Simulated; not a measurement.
# CaO (Fm-3m): Se_O, q = +1, part 2 of 2

One charge state (+1) of a substitutional impurity in CaO (Fm-3m), run in a cell of 54 host atoms with 1 O taken out and 1 Se put in.

Plane-wave PAW DFT, r2SCAN; relaxation and single points of a defect supercell at fixed charge in a uniform background.

So far: The starting structure; Relaxation, r2SCAN.

### 3. Levels and charges at this geometry

Level of this step: plane-wave PAW DFT, r2SCAN; single point of a charged defect supercell on the structure relaxed with r2SCAN; PAW set soft_1.

The relaxed structure is kept and the sampling changed to a 2×2×2 shifted mesh. This run also reports how far each state near the gap is spread, and the spin density at the nuclei.

The sampling is now a 2×2×2 shifted mesh.

qp1_M1.point/input.yaml reads:

```yaml
crystal:
  checkpoint: "../qp1_M1.relax.run"
  host: checkpoint
total_charge: 1
basis:
  ecutwfc: 500
  xc_grid: 2
hamiltonian:
  xc: r2scan
  pseudopotentials: { kind: paw, paw: { folder: soft_1 } }
kpoints:
  mp_grid: { grid: [2, 2, 2], shift: [0.5, 0.5, 0.5] }
magnetization:
  spin_polarized: true
  initial_magnetization: 1
  spin_locking: { lock_magnetization: hard }
scf:
  occupations: { method: fermi_dirac, width: 0.01 }
  max_iter: 80
output:
  forces: true
  eigenvalues: true
  charged_corrections:
    epsilon: 3.85
    static_epsilon: 16.67
    defect_position: [0.5, 0.5, 0.5]
  eigenstates: { localisation: true }
  populations: true
  efg: {}
checkpoint:
  read: "../qp1_M1.relax.run"
  write: "../qp1_M1.point.run"
  compress: false
  write_wavefunctions: false
  write_every: 100000
```

Launch:

```bash
dft run input.yaml --threads 4 --pin off --max-ram 15073MiB --backend cpu --events-out ev --progress --plain --runs-dir out
```

Numbers of over 12 decimals in the logs are rounded to 6 here.

The program printed:

```text
[...]
crystal.checkpoint: the structure is that of <dir>, a `relax` run, at its step 6: its result, under r2scan at a charge of 1 e; 54 atoms read, 0 with a starting moment; crystal.structure_sha256 for this input is
[...]
Crystal: 54 atoms, lattice volume = 744.345 Å³
Basis set: ecut = 500 eV, 18883 PW (Γ), exchange–correlation on 150×150×150 points (8 copies of the dense FFT grid, shifted against one another)
Bands: 275, of which v1, the nominal top of the filled ones, is band 221 counted from 1 (220 counted from 0)
Symmetry: 1 space group operations
[...]
k-points: 4 of 8 (time reversal used)
[...]
Stability of the state it starts from, as read at its close in the collinear treatment: not read, because the mixer in use, unlike msr1, does not test its closes by its own steps (another_mixer); its run was given moments
Starting moments: Σ|m| = 1 μB on 54 of 54 sites; this step starts from the density that it was given
[...]
SCF iter  18: F=-69555.751320 eV  HF=-69555.751320 eV  |F-HF|=1.46e-10  |Δ(HF+E_count)|=   1.95e-9  Δρ=3.19e-7 (↑2.84e-7 ↓3.19e-7)  dr2=1.29e-9  dr2_τ=1.82e-11  dr2_m=7.38e-11  M=1.000 μB ∫|m|=1.154 μB  ethr=1.44e-12  ⟨swp⟩=3.0  Hψ=5749  notcnv=0
SCF 1 converged in 18 iterations: F = -69555.751320 eV  dr2 = 1.29e-9
[...]
this state was not tested for a lower state beside it, because the mixer in use, unlike msr1, does not test its closes by its own steps (another_mixer; see scf.mixing.algorithm and scf.lower_state_search)
SCF converged after 18 iterations
Magnetization: 1.0000 μB (221.0000 up, 220.0000 down)
Absolute magnetization: 1.1515 μB (∫|ρ↑−ρ↓|, with the PAW one-centre terms)
[...]
Per-site moments (μB) at R_I (Å): [(0.000719489, 0.966161), (0.00535905, 0.983624), (-0.00045673, 0.980334), [... 51 left out ...]
Free energy (F): -69555.751320 eV
[...]
Internal energy: -69555.749134 eV  (E = F + TS)
E sigma→0 (E₀):  -69555.750227 eV
Entropy (-TS):   -0.002186 eV (-0.040 meV/atom)
Fermi energy:    7.776511 (↑ 9.870152, ↓ 7.776511) eV
[...]
--- Forces (eV/Å), atoms counted from 1 ---
  atom   1  Ca    -0.00107486    -0.00302768     0.00453972
  atom   2  O      0.04548115    -0.03175571    -0.01463333
  [... 19 atoms left out ...]
  atom  22  O     -0.03851655    -0.01217590    -0.00073695
  [... 1 atom left out ...]
  atom  24  O      0.00765452     0.04207631    -0.06159330
  [... 3 atoms left out ...]
  atom  28  Se    -0.00759818     0.01086375     0.01600158
  atom  29  Ca    -0.04663403     0.10973708     0.03136704
  [... 2 atoms left out ...]
  atom  32  O     -0.01129812    -0.05961232     0.06374171
  atom  33  Ca    -0.02796569     0.03468272     0.10416062
  [... 1 atom left out ...]
  atom  35  Ca     0.00357118     0.04392324     0.07447111
  [... 9 atoms left out ...]
  atom  45  Ca     0.00618558    -0.03816693    -0.07667866
  [... 1 atom left out ...]
  atom  47  Ca     0.02568334    -0.04302117    -0.09304305
  [... 3 atoms left out ...]
  atom  51  Ca     0.05099059    -0.09709688    -0.03633218
  [... 3 atoms left out ...]
  max |Σ_I F_I| component: 6.13e-2 eV/Å
--- PAW observables at the nuclei: V_zz in 10²¹ V/m², potentials from the cell's mean, atoms counted from 1 ---
  [... 42 lines on atoms farther from the defect left out ...]
  atom  22  O  V_zz =    -0.502116   η = 0.8370   by run symmetry: allowed
            electrostatic potential = -625.045920 V   contact ρ = 2155.314171 e/Å³   contact ρ_s (e/Å³): all electrons +0.028156, valence +0.072709
  [... 2 lines on atoms farther from the defect left out ...]
  atom  24  O  V_zz =    +1.949366   η = 0.4483   by run symmetry: allowed
[...]
atom  28  Se V_zz =   +17.655686   η = 0.9120   by run symmetry: allowed
[...]
atom  29  Ca V_zz =    -2.549459   η = 0.0358   by run symmetry: allowed
[...]
atom  32  O  V_zz =    +1.953012   η = 0.4490   by run symmetry: allowed
[...]
atom  33  Ca V_zz =    -2.369123   η = 0.0527   by run symmetry: allowed
[...]
atom  35  Ca V_zz =    -2.587124   η = 0.0515   by run symmetry: allowed
[...]
atom  45  Ca V_zz =    -2.567874   η = 0.0523   by run symmetry: allowed
[...]
atom  47  Ca V_zz =    -2.357480   η = 0.0513   by run symmetry: allowed
[...]
atom  51  Ca V_zz =    -2.509890   η = 0.0569   by run symmetry: allowed
[...]
--- Charged-cell corrections in eV (Makov–Payne, q = +1.000 e, ε = 3.850 of the electrons, 16.670 with the ions) ---
[...]
E_corr1          = +0.595995  (monopole, q²α_M/2εL)
  F Makov-Payne    = n/a  (the rows are of the electrons' constant alone; dft place-levels tells what screens the charge)
[...]
--- Band table (eV; the first three rows and the last of 8) ---
[...]
[... further k-points left out ...]
--- Löwdin populations: 54 sites ---
  site symbol       q [e]    m [muB]
     0     Ca      8.3225    -0.0010
     1      O      7.3600     0.0056
  [... 19 atoms left out ...]
    21      O      7.3471     0.0285
  [... 1 atom left out ...]
    23      O      7.3175     0.0850
  [... 3 atoms left out ...]
    27     Se     17.0586     0.3788
    28     Ca      8.3312    -0.0011
  [... 2 atoms left out ...]
    31      O      7.3175     0.0850
    32     Ca      8.3305    -0.0009
  [... 1 atom left out ...]
    34     Ca      8.3325    -0.0012
  [... 9 atoms left out ...]
    44     Ca      8.3324    -0.0012
  [... 1 atom left out ...]
    46     Ca      8.3306    -0.0009
  [... 3 atoms left out ...]
    50     Ca      8.3313    -0.0011
  [... 3 atoms left out ...]
  spilling = 0.017776 (of n_electrons = 441.000000)
```

It took 6.1 min on 4 threads of Arm Neoverse V1, shared host; peak memory 5.4 GiB; 23 min of CPU time.

Reading the cycles: dr2 is the Hartree energy of the density residual (eV), the measure of convergence; HF is the Harris–Foulkes estimate of the energy, which meets the free energy F at convergence.

Under r2SCAN at a 2×2×2 shifted mesh the largest force component on this structure is 0.11 eV/Å, so it isn't at rest in these settings.

States next to the filling edge at the first k-point, on the run's own zero (eigenstates.tsv). The participation number counts the atoms that a state is spread over, of 54; bands count from 0.

```
spin  band  energy (eV)  occupation  participation  largest share on  share
down   213        7.325        1.00           20.4               O54   0.08
down   214        7.329        1.00           20.1               O54   0.08
down   215        7.401        1.00           20.8                O2   0.07
down   216        7.486        1.00           20.6              Se28   0.08
down   217        7.496        1.00           20.5               O20   0.07
down   218        7.677        1.00            8.5              Se28   0.30
down   219        7.825        0.01            9.6              Se28   0.27
down   220        7.907        0.00            7.6              Se28   0.31
down   221       12.297        0.00           45.8              Ca35   0.03
down   222       12.308        0.00           46.1              Ca47   0.03
down   223       12.392        0.00           44.8              Ca35   0.03
  up   215        7.378        1.00           20.7               O54   0.07
  up   216        7.394        1.00           19.1              Se28   0.15
  up   217        7.420        1.00           20.1              Se28   0.13
  up   218        7.600        1.00           10.1              Se28   0.27
  up   219        7.630        1.00           22.8              Se28   0.13
  up   220        7.665        1.00           17.3              Se28   0.17
  up   221       12.293        0.00           45.8              Ca35   0.03
  up   222       12.301        0.00           46.0              Ca47   0.03
  up   223       12.389        0.00           44.7              Ca35   0.03
  up   224       12.746        0.00           44.6              Ca51   0.03
  up   225       12.751        0.00           44.8              Ca35   0.03
```

Löwdin populations of the atoms near the centre, and their excess over far atoms of the same element, which can also hold differences between inequivalent host sites (the log counts sites from 0):

```
atom  distance from the centre (Å)  electrons  excess
Se28                          0.01     17.059       -
Ca29                          2.62      8.331   0.000
Ca35                          2.62      8.332   0.001
Ca47                          2.62      8.331  -0.001
Ca45                          2.63      8.332   0.001
Ca33                          2.63      8.331  -0.001
Ca51                          2.63      8.331   0.000
 O24                          3.38      7.318  -0.042
```

The largest moments in the atoms' spheres: Se28 0.25, O24 0.08, O32 0.08, O16 0.06, O40 0.06, O12 0.04 μB.

Contact couplings A = (2/3) μ0 ge μB gN μN ρs / (2S h), for each element's most abundant magnetic isotope:

```
atom  isotope  distance from the centre (Å)  contact spin density (e/Å³)  A (MHz)
Se28     77Se                          0.01                        0.517     65.6
 O24      17O                          3.38                       0.0931     -8.4
 O32      17O                          3.40                       0.0930     -8.3
 O16      17O                          3.41                       0.0678     -6.1
 O40      17O                          3.41                       0.0673     -6.0
 O12      17O                          3.42                       0.0378     -3.4
 O44      17O                          3.43                       0.0373     -3.4
 O22      17O                          3.41                       0.0282     -2.5
 O34      17O                          3.42                       0.0279     -2.5
 O14      17O                          4.84                       0.0265     -2.4
```

From the caveats of place-levels on the r2SCAN run of this state at a 2×2×2 shifted mesh, each cut to its opening words:

- charge +1 (1 μB): it parts from the run at its places by a charge that spreads by about 2.2 Å along one vector (1.4 Å or more is wide), by its potential at epsilon 3.85, taken [...]
- charge +1 (1 μB): its alignment with the host at atomic sites is doubtful: the cell is too small to show whether the defect's potential has decayed: take a larger one
- charge +1 (1 μB): flagged: stability check not made

### 4. Outcome

```
charge                                                                 : +1
total moment                                                           : 1.00 μB, locked in the input
energy gained in the first finished relaxation of this state as set up : 3.38 eV, from the randomly displaced start
largest displacement from the ideal sites                              : 0.23 Å
neighbours of Se28                                                     : Ca 2.62, Ca 2.63, Ca 2.63, Ca 2.63, Ca 2.63, Ca 2.63 Å
move of Se28 off its site                                              : 0.00 Å
states at the filling edge                                             : filled in part
largest moment in an atom's sphere                                     : 0.25 μB on Se28
```

What this shows: At charge +1 the cell relaxes by 3.38 eV from its start (a figure that depends in part on that start) in its first finished relaxation; after the last one (r2SCAN) atoms stand up to 0.23 Å from the ideal sites. place-levels (r2SCAN) holds charge +1 at 1 μB, and puts (+1/0) at 0.00 eV above the valence top, with a gap of 4.20 eV. The energy fell by 3.384 eV from the randomly displaced start; against the sites as typed, Ca29 ends farthest off, by 0.23 Å, once the mean shift is taken out. Against a neutral run at the same places, place-levels reads the difference in charge as wide (2.21 Å where it is widest against the cell, wide from 1.44 Å); the carrier so read can be that of either run. Under r2SCAN at a 2×2×2 shifted mesh, some levels at the filling edge are filled in part, under a smearing of 0.01 eV. Keep in mind: r2SCAN makes the gap too small and tends to spread out bound carriers; force components of up to 0.11 eV/Å remain in a run at the final settings.

[Logs are printed without paths, hosts, clocks, repeated set-up lines and the standing remarks that a program may print on its own settings, such as how far it seeks lower states.]

[Hosts, paths, dates, database ids (printed as entryN), source tags and the programs' standing remarks are cut or masked in the printed files.]

[A defect's name tells the site on which it was built; relaxed atoms can leave that site.]

[For some hosts the program warned that the k-mesh of the response run may be too coarse for force constants and the static dielectric constant; such warnings are not shown here.]
